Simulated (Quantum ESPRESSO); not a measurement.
# Carriers in PbS (Galena), part 2 of 4

How do electrons and holes move in PbS (Galena)? Find the band edges, their curvature and the transport coefficients against doping.

Quantum ESPRESSO 7.5; DFT PBE, scalar-relativistic, plane waves, PseudoDojo norm-conserving pseudopotentials, table sr-pbe-0.4.1-standard.

So far, gap on the ground-state mesh (eV): step 2 (a first look on a coarse mesh) 0.371.

The database entry behind the starting cell differs from later determinations by our own check (about 0.1 % short), so it need not match the best structure at ambient conditions.

### 3. Ground state

The self-consistent density of the unstrained cell, on which its band runs build.

Input file scf.in:

```
&CONTROL
  calculation = 'scf'
  prefix      = 'x'
  outdir      = './tmp'
  pseudo_dir  = './pseudo'
  tprnfor     = .true.
  tstress     = .true.
/
&SYSTEM
  ibrav       = 0
  nat         = 2
  ntyp        = 2
  ecutwfc     = 62.0
  occupations = 'fixed'
  nbnd        = 12
/
&ELECTRONS
  conv_thr         = 1.0d-12
  mixing_beta      = 0.7
  electron_maxstep = 100
/
ATOMIC_SPECIES
 Pb    207.2000  Pb.upf
 S      32.0600  S.upf
CELL_PARAMETERS angstrom
     0.000000000    2.965750000    2.965750000
     2.965750000    0.000000000    2.965750000
     2.965750000    2.965750000    0.000000000
ATOMIC_POSITIONS crystal
 Pb     0.000000000   0.000000000   0.000000000
 S      0.500000000   0.500000000   0.500000000
K_POINTS automatic
 10 10 10 0 0 0
```

On the command line:

```sh
> OMP_NUM_THREADS=1 mpirun -n 4 pw.x -nk 4 -in scf.in > scf.out
```

What it wrote:

```text
[banner, memory and clock lines left out]
Program PWSCF v.7.5

     Message from routine setup:
     using ibrav=0 with symmetry is DISCOURAGED, use correct ibrav instead

     G-vector sticks info

     bravais-lattice index     =            0
     lattice parameter (alat)  =       7.9259  a.u.
     unit-cell volume          =     352.0710 (a.u.)^3
     number of atoms/cell      =            2
     number of atomic types    =            2
     number of electrons       =        20.00
     number of Kohn-Sham states=           12
     kinetic-energy cutoff     =      62.0000  Ry
     charge density cutoff     =     248.0000  Ry
     scf convergence threshold =      1.0E-12
     mixing beta               =       0.7000
     number of iterations used =            8  plain     mixing
     Exchange-correlation= PBE
                           (   1   4   3   4   0   0   0)

     celldm(1)=   7.925897  celldm(2)=   0.000000  celldm(3)=   0.000000
     celldm(4)=   0.000000  celldm(5)=   0.000000  celldm(6)=   0.000000

     crystal axes: (cart. coord. in units of alat)
               a(1) = (   0.000000   0.707107   0.707107 )
               a(2) = (   0.707107   0.000000   0.707107 )
               a(3) = (   0.707107   0.707107   0.000000 )

     reciprocal axes: (cart. coord. in units 2 pi/alat)
               b(1) = ( -0.707107  0.707107  0.707107 )
               b(2) = (  0.707107 -0.707107  0.707107 )
               b(3) = (  0.707107  0.707107 -0.707107 )

     PseudoPot. # 1 for Pb read from file:
     ./pseudo/Pb.upf
     Pseudo is Norm-conserving + core correction, Zval = 14.0
     Using radial grid of 1678 points,  6 beta functions with:
                l(1) =   0
                l(2) =   0
                l(3) =   1
                l(4) =   1
                l(5) =   2
                l(6) =   2

     PseudoPot. # 2 for S  read from file:
     ./pseudo/S.upf
     Pseudo is Norm-conserving + core correction, Zval =  6.0
     Using radial grid of 1146 points,  6 beta functions with:
                l(1) =   0
                l(2) =   0
                l(3) =   1
                l(4) =   1
                l(5) =   2
                l(6) =   2

     atomic species   valence    mass     pseudopotential
     Pb               14.00   207.20000     Pb( 1.00)
     S                 6.00    32.06000     S ( 1.00)

     48 Sym. Ops., with inversion, found

   Cartesian axes

     site n.     atom                  positions (alat units)
         1        Pb     tau(   1) = (   0.0000000   0.0000000   0.0000000  )
         2        S      tau(   2) = (   0.7071068   0.7071068   0.7071068  )

     number of k points=    47
                       cart. coord. in units 2pi/alat
        k(    1) = (   0.0000000   0.0000000   0.0000000), wk =   0.0020000
        k(    2) = (   0.0707107   0.0707107  -0.0707107), wk =   0.0160000
        k(    3) = (   0.1414214   0.1414214  -0.1414214), wk =   0.0160000
        k(    4) = (   0.2121320   0.2121320  -0.2121320), wk =   0.0160000
        k(    5) = (   0.2828427   0.2828427  -0.2828427), wk =   0.0160000
        k(    6) = (  -0.3535534  -0.3535534   0.3535534), wk =   0.0080000
        k(    7) = (   0.1414214  -0.0000000   0.0000000), wk =   0.0120000
        k(    8) = (   0.2121320   0.0707107  -0.0707107), wk =   0.0480000
        k(    9) = (   0.2828427   0.1414214  -0.1414214), wk =   0.0480000
        k(   10) = (   0.3535534   0.2121320  -0.2121320), wk =   0.0480000
        k(   11) = (  -0.2828427  -0.4242641   0.4242641), wk =   0.0480000
        k(   12) = (  -0.2121320  -0.3535534   0.3535534), wk =   0.0480000
        k(   13) = (  -0.1414214  -0.2828427   0.2828427), wk =   0.0480000
        k(   14) = (  -0.0707107  -0.2121320   0.2121320), wk =   0.0480000
        k(   15) = (   0.0000000  -0.1414214   0.1414214), wk =   0.0240000
        k(   16) = (   0.2828427  -0.0000000   0.0000000), wk =   0.0120000
[...]
k(   40) = (   0.0000000  -0.2828427   0.4242641), wk =   0.0480000
        k(   41) = (  -0.1414214  -0.5656854   0.7071068), wk =   0.0480000
        k(   42) = (  -0.0707107  -0.4949747   0.6363961), wk =   0.0960000
        k(   43) = (   0.0000000  -0.4242641   0.5656854), wk =   0.0480000
        k(   44) = (  -0.7071068   0.1414214   0.0000000), wk =   0.0240000
        k(   45) = (  -0.1414214  -0.4242641   0.7071068), wk =   0.0480000
        k(   46) = (  -0.0707107  -0.3535534   0.6363961), wk =   0.0480000
        k(   47) = (  -0.7071068   0.2828427   0.0000000), wk =   0.0240000

     Dense  grid:    23289 G-vectors     FFT dimensions: (  40,  40,  40)

     Initial potential from superposition of free atoms

     starting charge      19.9978, renormalised to      20.0000
     Starting wfcs are   13 randomized atomic wfcs

     per-process dynamical memory:    24.7 Mb

     Self-consistent Calculation

     iteration #  1     ecut=    62.00 Ry     beta= 0.70
     Davidson diagonalization with overlap
     ethr =  1.00E-02,  avg # of iterations =  2.4

     Threshold (ethr) on eigenvalues was too large:
     Diagonalizing with lowered threshold

     Davidson diagonalization with overlap
     ethr =  6.78E-04,  avg # of iterations =  2.0

     total energy              =    -162.86131827 Ry
     estimated scf accuracy    <       0.13006891 Ry

     iteration #  2     ecut=    62.00 Ry     beta= 0.70
     Davidson diagonalization with overlap
     ethr =  6.50E-04,  avg # of iterations =  2.9

     total energy              =    -162.89729301 Ry
     estimated scf accuracy    <       0.10326152 Ry

     iteration #  3     ecut=    62.00 Ry     beta= 0.70
     Davidson diagonalization with overlap
     ethr =  5.16E-04,  avg # of iterations =  2.0

     total energy              =    -162.91745664 Ry
     estimated scf accuracy    <       0.00047752 Ry

     iteration #  4     ecut=    62.00 Ry     beta= 0.70
     Davidson diagonalization with overlap
     ethr =  2.39E-06,  avg # of iterations =  7.1

     total energy              =    -162.91777856 Ry
     estimated scf accuracy    <       0.00037264 Ry

     iteration #  5     ecut=    62.00 Ry     beta= 0.70
     Davidson diagonalization with overlap
     ethr =  1.86E-06,  avg # of iterations =  2.0

     total energy              =    -162.91783374 Ry
     estimated scf accuracy    <       0.00000736 Ry

     iteration #  6     ecut=    62.00 Ry     beta= 0.70
     Davidson diagonalization with overlap
     ethr =  3.68E-08,  avg # of iterations =  3.5

     total energy              =    -162.91783525 Ry
     estimated scf accuracy    <       0.00000110 Ry

[...]
total energy              =    -162.91783546 Ry
     estimated scf accuracy    <          1.8E-10 Ry

     iteration # 11     ecut=    62.00 Ry     beta= 0.70
     Davidson diagonalization with overlap
     ethr =  3.93E-13,  avg # of iterations =  2.1

     total energy              =    -162.91783546 Ry
     estimated scf accuracy    <          1.1E-12 Ry

     iteration # 12     ecut=    62.00 Ry     beta= 0.70
     Davidson diagonalization with overlap
     ethr =  1.00E-13,  avg # of iterations =  1.4

     End of self-consistent calculation

          k = 0.0000 0.0000 0.0000 (  2891 PWs)   bands (ev):

    -8.0994  -8.0994  -8.0994  -8.0812  -8.0812  -4.8873   2.6678   6.5463
     6.5463   6.5463  13.9177  13.9177

          k = 0.0707 0.0707-0.0707 (  2861 PWs)   bands (ev):

    -8.0989  -8.0969  -8.0969  -8.0822  -8.0822  -4.8016   2.3675   6.5725
     6.5725   6.7724  13.0364  13.3669

          k = 0.1414 0.1414-0.1414 (  2893 PWs)   bands (ev):

    -8.0979  -8.0979  -8.0978  -8.0775  -8.0775  -4.5559   1.6584   6.6490
     6.6490   7.2696  11.6859  12.3898

          k = 0.2121 0.2121-0.2121 (  2902 PWs)   bands (ev):

    -8.1057  -8.1057  -8.0969  -8.0651  -8.0651  -4.1930   0.8360   6.7637
     6.7637   7.8041  10.5172  11.5027

          k = 0.2828 0.2828-0.2828 (  2902 PWs)   bands (ev):

    -8.1129  -8.1129  -8.0964  -8.0541  -8.0541  -3.8200   0.1453   6.8788
     6.8788   8.3080   9.6143  10.8897

          k =-0.3536-0.3536 0.3536 (  2914 PWs)   bands (ev):

    -8.1157  -8.1157  -8.0963  -8.0498  -8.0498  -3.6455  -0.1414   6.9300
     6.9300   8.7074   9.0765  10.6677

          k = 0.1414-0.0000 0.0000 (  2866 PWs)   bands (ev):

    -8.1018  -8.0938  -8.0938  -8.0888  -8.0787  -4.7720   2.3120   6.4153
     6.4153   7.1098  12.2962  13.6515

          k = 0.2121 0.0707-0.0707 (  2894 PWs)   bands (ev):

    -8.1029  -8.0992  -8.0907  -8.0858  -8.0739  -4.5770   1.8231   6.3329
     6.3959   7.5419  11.2209  12.9630

          k = 0.2828 0.1414-0.1414 (  2891 PWs)   bands (ev):

    -8.1126  -8.0987  -8.0958  -8.0758  -8.0625  -4.2487   1.1052   6.3535
     6.4876   7.7953  10.4355  12.0957

          k = 0.3536 0.2121-0.2121 (  2908 PWs)   bands (ev):

    -8.1216  -8.1037  -8.0955  -8.0653  -8.0523  -3.8688   0.4012   6.4816
     6.5206   7.8567  10.0139  11.5321

          k =-0.2828-0.4243 0.4243 (  2902 PWs)   bands (ev):

    -8.1245  -8.1096  -8.0936  -8.0575  -8.0492  -3.6100  -0.0250   6.3819
     6.6860   7.9947   9.7203  11.0574

          k =-0.2121-0.3536 0.3536 (  2898 PWs)   bands (ev):

    -8.1205  -8.1108  -8.0934  -8.0553  -8.0546  -3.6696   0.0605   6.1737
     6.8866   8.2348   9.5493  10.8231

          k =-0.1414-0.2828 0.2828 (  2900 PWs)   bands (ev):

    -8.1114  -8.1067  -8.0948  -8.0667  -8.0596  -3.9955   0.5967   6.0488
     6.9781   8.1832   9.8949  11.0063

          k =-0.0707-0.2121 0.2121 (  2884 PWs)   bands (ev):

    -8.1010  -8.0987  -8.0971  -8.0811  -8.0683  -4.3723   1.3159   6.0758
     6.9193   7.7684  10.7963  11.6085

          k = 0.0000-0.1414 0.1414 (  2870 PWs)   bands (ev):

    -8.0990  -8.0950  -8.0930  -8.0889  -8.0771  -4.6614   1.9777   6.2713
     6.7601   7.2193  11.9816  12.4959

          k = 0.2828-0.0000 0.0000 (  2886 PWs)   bands (ev):

    -8.1171  -8.1082  -8.0790  -8.0790  -8.0723  -4.4337   1.7126   6.0805
     6.0805   7.5793  10.8217  13.5400

          k = 0.3536 0.0707-0.0707 (  2890 PWs)   bands (ev):

[...]
k = 0.4243 0.1414-0.1414 (  2924 PWs)   bands (ev):

[...]
k =-0.2121-0.4950 0.4950 (  2905 PWs)   bands (ev):

[...]
k =-0.1414-0.4243 0.4243 (  2900 PWs)   bands (ev):

[...]
k =-0.0707-0.3536 0.3536 (  2909 PWs)   bands (ev):

[...]
k = 0.0000-0.2828 0.2828 (  2900 PWs)   bands (ev):

[...]
k = 0.4243 0.0000-0.0000 (  2878 PWs)   bands (ev):

[...]
k = 0.4950 0.0707-0.0707 (  2903 PWs)   bands (ev):

[...]
k =-0.1414-0.5657 0.5657 (  2903 PWs)   bands (ev):

[...]
k =-0.0707-0.4950 0.4950 (  2906 PWs)   bands (ev):

[...]
k =-0.0000-0.4243 0.4243 (  2906 PWs)   bands (ev):

[...]
k = 0.5657-0.0000 0.0000 (  2918 PWs)   bands (ev):

[...]
k =-0.0707-0.6364 0.6364 (  2905 PWs)   bands (ev):

[...]
k = 0.0000-0.5657 0.5657 (  2898 PWs)   bands (ev):

[...]
k =-0.7071 0.0000 0.0000 (  2914 PWs)   bands (ev):

[...]
k = 0.2828 0.1414 0.0000 (  2895 PWs)   bands (ev):

[...]
k = 0.3536 0.2121-0.0707 (  2900 PWs)   bands (ev):

[...]
k =-0.2828-0.4243 0.5657 (  2900 PWs)   bands (ev):

[...]
k =-0.2121-0.3536 0.4950 (  2910 PWs)   bands (ev):

[...]
k = 0.4243 0.1414-0.0000 (  2910 PWs)   bands (ev):

[...]
k =-0.2121-0.4950 0.6364 (  2904 PWs)   bands (ev):

[...]
k =-0.1414-0.4243 0.5657 (  2904 PWs)   bands (ev):

[...]
k =-0.0707-0.3536 0.4950 (  2909 PWs)   bands (ev):

[...]
k = 0.0000-0.2828 0.4243 (  2905 PWs)   bands (ev):

    -8.1424  -8.0943  -8.0924  -8.0630  -8.0611  -3.6680   0.5755   5.0263
     6.2358   7.7134  10.4207  11.7525

          k =-0.1414-0.5657 0.7071 (  2903 PWs)   bands (ev):

    -8.2033  -8.1149  -8.0676  -8.0487  -8.0446  -3.3967   1.0430   4.4223
     5.1740   6.1027  12.7639  12.7964

          k =-0.0707-0.4950 0.6364 (  2910 PWs)   bands (ev):

    -8.2011  -8.1059  -8.0729  -8.0567  -8.0414  -3.2380   0.8482   4.0451
     5.0437   6.6540  11.9965  12.9764

          k = 0.0000-0.4243 0.5657 (  2918 PWs)   bands (ev):

    -8.1833  -8.0925  -8.0799  -8.0696  -8.0451  -3.2404   0.5946   4.1597
     5.2464   7.2337  11.1440  12.8187

          k =-0.7071 0.1414 0.0000 (  2904 PWs)   bands (ev):

    -8.2229  -8.1170  -8.0622  -8.0471  -8.0384  -3.2004   1.2024   3.6483
     5.0578   5.9760  12.7284  13.1954

          k =-0.1414-0.4243 0.7071 (  2901 PWs)   bands (ev):

    -8.1803  -8.0950  -8.0848  -8.0646  -8.0449  -3.3160   0.6456   4.6833
     4.7505   7.4368  10.9966  13.1358

          k =-0.0707-0.3536 0.6364 (  2912 PWs)   bands (ev):

    -8.1842  -8.0879  -8.0808  -8.0775  -8.0415  -3.2225   0.6350   4.4535
     4.5599   7.6806  10.7659  13.2150

          k =-0.7071 0.2828 0.0000 (  2900 PWs)   bands (ev):

    -8.1972  -8.0961  -8.0767  -8.0694  -8.0384  -3.1779   0.8170   4.0285
     4.5588   7.3522  11.2971  13.1314

     highest occupied, lowest unoccupied level (ev):     8.7074    9.0765

!    total energy              =    -162.91783546 Ry
     estimated scf accuracy    <          1.5E-13 Ry

     The total energy is the sum of the following terms:
     one-electron contribution =     -35.82659546 Ry
     hartree contribution      =      30.48197516 Ry
     xc contribution           =     -46.34357112 Ry
     ewald contribution        =    -111.22964405 Ry

     convergence has been achieved in  12 iterations

     Forces acting on atoms (cartesian axes, Ry/au):

     atom    1 type  1   force =    -0.00000000   -0.00000000    0.00000000
     atom    2 type  2   force =    -0.00000000   -0.00000000    0.00000000

     Total force =     0.000000     Total SCF correction =     0.000000

     Computing stress (Cartesian axis) and pressure

          total   stress  (Ry/bohr**3)                   (kbar)     P=       22.50
   0.00015297  -0.00000000   0.00000000           22.50       -0.00        0.00
  -0.00000000   0.00015297   0.00000000           -0.00       22.50        0.00
   0.00000000   0.00000000   0.00015297            0.00        0.00       22.50

     XML data file, charge density, pseudopotentials, collected wavefunctions
```

Wall time 8.3 s (4 MPI ranks of Arm Neoverse V2, shared host); peak memory 0.08 GiB; 33 s of CPU time.

This step gave:

* free energy: -2216.6101 eV
* energy per atom: -1108.3050 eV
* pressure: 2.25 GPa
* gap on the ground-state mesh: 0.3691 eV

At this level the gap is 0.37 eV on the k-mesh of the self-consistent run, which can miss the band edges.

[end of part 2 of 4]

[Launcher and loader lines and one remark on files are left out of these logs.]

[Logs are printed without paths, hosts, clocks, repeated set-up lines and the standing remarks that a program may print on its own settings, such as how far it seeks lower states.]

[Hosts, paths, dates, database ids (printed as entryN), source tags and the programs' standing remarks are cut or masked in the printed files.]
